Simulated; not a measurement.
# Cost against accuracy in the optics of CdI2, part 2 of 2

Aim: to see which settings the spectrum of CdI2 depends on, and what each costs. The cell comes from an older database entry, whose edges can differ from later determinations, mostly by under a per cent.

DFT, PBEsol, plane-wave PAW, default files, scalar-relativistic, independent-particle optical response without local fields.

So far. Step 5 (Scissors of 1.2 eV): ε∞ goes from 6.21 to 5.29, the least direct gap goes from 2.51 to 3.71 eV, the onset goes from 2.58 to 3.76 eV and the main peak goes from 5.16 to 6.36 eV, at about the same cost.

**6. Scissors of 1.6 eV (continued)**

The Im ε, E ∥ x or y has structure finer than the step of the table below, so its rows give means over 0.25 eV, whole bins alone (the curve runs from 0 to 14 eV). Peaks (eV: height): base run 3.900: 10.4, 5.150: 10.8, 6.400: 7.44, 7.950: 6.40; scissors of 1.6 eV 5.500: 10.4, 6.750: 10.8, 8.000: 7.44, 9.550: 6.40.

The runs together, line E ∥ x or y. The Im ε, E ∥ x or y by photon energy; means over each step:

| photon energy (eV) | base run | scissors of 1.6 eV |
| --- | --- | --- |
| 2.25 | 1.6e-4 | 0 |
| 2.50 | 0.111 | 0 |
| 2.75 | 1.05 | 0 |
| 3.00 | 1.86 | 0 |
| 3.25 | 3.11 | 0 |
| 3.50 | 4.64 | 0 |
| 3.75 | 8.54 | 0 |
| 4.00 | 9.45 | 0.0161 |
| 4.25 | 8.49 | 0.592 |
| 4.50 | 7.22 | 1.58 |
| 4.75 | 5.13 | 2.45 |
| 5.00 | 8.21 | 4.10 |
| 5.25 | 10.6 | 6.58 |
| 5.50 | 9.83 | 9.90 |
| 5.75 | 8.12 | 8.69 |
| 6.00 | 5.84 | 8.04 |
| 6.25 | 6.45 | 5.58 |
| 6.50 | 6.96 | 6.29 |
| 6.75 | 6.00 | 10.4 |
| 7.00 | 5.02 | 10.2 |
| 7.25 | 5.17 | 8.99 |
| 7.50 | 5.32 | 6.54 |
| 7.75 | 5.09 | 5.84 |
| 8.00 | 6.02 | 7.15 |
| 8.25 | 4.63 | 6.41 |
| 8.50 | 3.27 | 5.25 |
| 8.75 | 2.78 | 5.07 |
| 9.00 | 2.75 | 5.37 |
| 9.25 | 3.07 | 4.97 |
| 9.50 | 2.73 | 5.90 |
| 9.75 | 2.19 | 5.27 |
| 10.00 | 2.02 | 3.72 |
| 10.25 | 1.94 | 2.92 |
| 10.50 | 1.64 | 2.69 |
| 10.75 | 1.42 | 2.98 |
| 11.00 | 1.35 | 2.94 |
| 11.25 | 1.32 | 2.38 |
| 11.50 | 1.17 | 2.04 |
| 11.75 | 1.09 | 2.01 |
| 12.00 | 1.07 | 1.76 |
| 12.25 | 1.11 | 1.49 |
| 12.50 | 1.13 | 1.36 |
| 12.75 | 1.08 | 1.34 |
| 13.00 | 1.02 | 1.24 |
| 13.25 | 0.949 | 1.10 |
| 13.50 | 1.03 | 1.07 |
| 13.75 | 1.03 | 1.08 |

ε∞ goes from 6.21 to 5.05, the least direct gap goes from 2.51 to 4.11 eV, the onset goes from 2.58 to 4.15 eV and the main peak goes from 5.16 to 6.76 eV, at about the same cost.

**7. Scissors of 2 eV**

input.yaml

```yaml
crystal:
  lattice:
    - [4.244, 0.0, 0.0]
    - [-2.122, 3.6754118137, 0.0]
    - [0.0, 0.0, 6.859]
  atoms:
    - { symbol: I, position: [0.6666666667, 0.3333333333, 0.7508] }
    - { symbol: I, position: [0.3333333333, 0.6666666667, 0.2492] }
    - { symbol: Cd, position: [0.0, 0.0, 0.0] }
kpoints:
  mp_grid: { grid: [7, 7, 4] }
scf:
  occupations: { method: fixed }
hamiltonian:
  xc: pbesol
  pseudopotentials: { kind: paw }
output:
  optics:
    e_range: [0, 14]
    de: 0.05
    sigma: 0.1
    scissors: 2.0
    nscf_kmesh: { grid: [6, 6, 4] }
    bands: { spectra_wanted_up_to: 14 }
```

On the command line:

```bash
> dft run input.yaml --threads 4 --pin off --max-ram 8192MiB --backend cpu --events-out ev --progress --plain --runs-dir out
```

Numbers of over 12 decimals in the logs are rounded to 6 here.

Log:

```text
[...]
Crystal: 3 atoms, lattice volume = 106.990 Å³
Basis set: ecut = 420 eV, 2081 PW (Γ)
Bands: 33, of which v1, the nominal top of the filled ones, is band 27 counted from 1 (26 counted from 0)
[...]
k-points: 28 of 196
[...]
SCF 1 converged in 10 iterations: F = -23050.323995 eV  dr2 = 1.65e-12
[...]
SCF converged after 10 iterations
Free energy (F): -23050.323995 eV
[...]
Fermi energy:    6.125663 eV
[...]
(head of the table of spectra)
# eps_inf(xx yy zz) = 4.889181 4.889181 4.759932
# eps_inf_bands = all
# eps_inf_summed_bands(xx yy zz) = 4.757379 4.757379 4.627348
# eps_inf_completed(xx yy zz) = 4.889181 4.889181 4.759932
# k_sum = mesh_cells
# eps2_relative_error = 0.0011
# eps_inf_relative_error = 0.0038
# f_sum_n_eff(xx yy zz) = 22.048219 22.048219 21.987437 of n_electrons = 54.000000
# f_sum_n_eff_momentum_only(xx yy zz) = 15.126090 15.126090 15.048116
# n_bands = 53
# n_bands_set_by = photon_energy
# valid_up_to_ev = 20.802426
# evaluated_top_ev = 125.600000
# all_electron_strengths = true
# band_completion = completed
# lanczos_steps = 8
# wanted_up_to_ev = 14.000000
# change_inside_cells = 0.0005 (estimated)
```

It took 72 s on 4 threads of Intel Xeon at 2.50GHz (Skylake/Cascade Lake), shared host; peak memory 0.98 GiB.

This step gave:

| Item | Value |
| --- | --- |
| electronic dielectric constant ε∞, mean over x, y and z (by symmetry where fewer were run) | 4.846 |
| absorption onset, first axis (α over 10⁴ cm⁻¹, or the direct gap if that lies higher) | 4.547 eV |
| main peak of Im epsilon, first axis | 7.159 eV |
| least direct gap on the mesh | 4.514 eV |
| bands summed | 53 |
| spectra valid up to | 20.80 eV |
| electrons in the f-sum | 22.05 |

The Im ε, E ∥ x or y has structure finer than the step of the table below, so its rows give means over 0.5 eV, whole bins alone (the curve runs from 0 to 14 eV). Peaks (eV: height): base run 3.90: 10.4, 5.15: 10.8, 6.40: 7.44, 7.95: 6.40; scissors of 2 eV 5.90: 10.4, 7.15: 10.8, 8.40: 7.44, 9.95: 6.40.

The runs together, line E ∥ x or y. The Im ε, E ∥ x or y by photon energy; means over each step:

| photon energy (eV) | base run | scissors of 2 eV |
| --- | --- | --- |
| 2.0 | 0 | 0 |
| 2.5 | 0.244 | 0 |
| 3.0 | 1.91 | 0 |
| 3.5 | 5.04 | 0 |
| 4.0 | 9.33 | 0 |
| 4.5 | 6.99 | 0.244 |
| 5.0 | 8.05 | 1.91 |
| 5.5 | 9.73 | 5.04 |
| 6.0 | 6.25 | 9.33 |
| 6.5 | 6.82 | 6.99 |
| 7.0 | 5.20 | 8.05 |
| 7.5 | 5.17 | 9.74 |
| 8.0 | 5.61 | 6.25 |
| 8.5 | 3.41 | 6.82 |
| 9.0 | 2.82 | 5.20 |
| 9.5 | 2.71 | 5.17 |
| 10.0 | 2.03 | 5.61 |
| 10.5 | 1.65 | 3.41 |
| 11.0 | 1.36 | 2.82 |
| 11.5 | 1.18 | 2.71 |
| 12.0 | 1.08 | 2.03 |
| 12.5 | 1.12 | 1.65 |
| 13.0 | 1.01 | 1.36 |
| 13.5 | 1.01 | 1.18 |

ε∞ goes from 6.21 to 4.85, the least direct gap goes from 2.51 to 4.51 eV, the onset goes from 2.58 to 4.55 eV and the main peak goes from 5.16 to 7.16 eV, at about the same cost.

**8. The ladder**

Times are for 4 threads of Intel Xeon at 2.50GHz (Skylake/Cascade Lake), shared host. Results by setting:

| no. | run | least direct gap on the mesh (eV) | absorption onset, first axis (α over 10⁴ cm⁻¹, or the direct gap if that lies higher) (eV) | electronic dielectric constant ε∞, mean over x, y and z (by symmetry where fewer were run) | main peak of Im epsilon, first axis (eV) | time | memory (GiB) |
| --- | --- | --- | --- | --- | --- | --- | --- |
| 1 | spectrum | 2.514 | 2.579 | 6.215 | 5.158 | 85 s | 1.1 |
| 2 | scissors of 0.4 eV | 2.914 | 2.970 | 5.857 | 5.558 | 81 s | 1.00 |
| 3 | scissors of 0.8 eV | 3.314 | 3.363 | 5.551 | 5.958 | 80 s | 1.0 |
| 4 | scissors of 1.2 eV | 3.714 | 3.757 | 5.286 | 6.358 | 74 s | 0.97 |
| 5 | scissors of 1.6 eV | 4.114 | 4.152 | 5.053 | 6.759 | 73 s | 1.00 |
| 6 | scissors of 2 eV | 4.514 | 4.547 | 4.846 | 7.159 | 72 s | 0.98 |

**9. What came out**

```json
{
 "electronic dielectric constant ε∞, mean over x, y and z (by symmetry where fewer were run) (independent particles)": "6.21",
 "absorption onset, first axis (α over 10⁴ cm⁻¹, or the direct gap if that lies higher)": "2.58 eV",
 "main peak of Im epsilon, first axis": "5.16 eV",
 "photocurrent from vertical transitions in a film 500 nm thick on a perfect mirror (two passes), AM1.5G, no front reflection, all carriers collected": "5.40 mA/cm²"
}
```

**Reading.** ε∞ moves most in “scissors of 2 eV” (-22 %), “scissors of 1.6 eV” (-19 %) and “scissors of 1.2 eV” (-15 %). The absorption coefficient passes 10⁴ cm⁻¹ at 2.58 eV, inside the visible range. Across the runs of step 8 the least direct gap on the mesh runs from 2.51 eV (spectrum) to 4.51 eV (scissors of 2 eV). Excitons and phonon-assisted transitions are missing, and so are local fields; PBEsol gaps are as a rule too small, which pulls the onset down and ε∞ up. In the base run ε includes the program's bounded estimate of what the bands above those summed add. Spin-orbit coupling is left out although heavy atoms are present.

[Logs are printed without paths, hosts, clocks, repeated set-up lines and the standing remarks that a program may print on its own settings, such as how far it seeks lower states.]

[Hosts, paths, dates, database ids (printed as entryN), source tags and the programs' standing remarks are cut or masked in the printed files.]
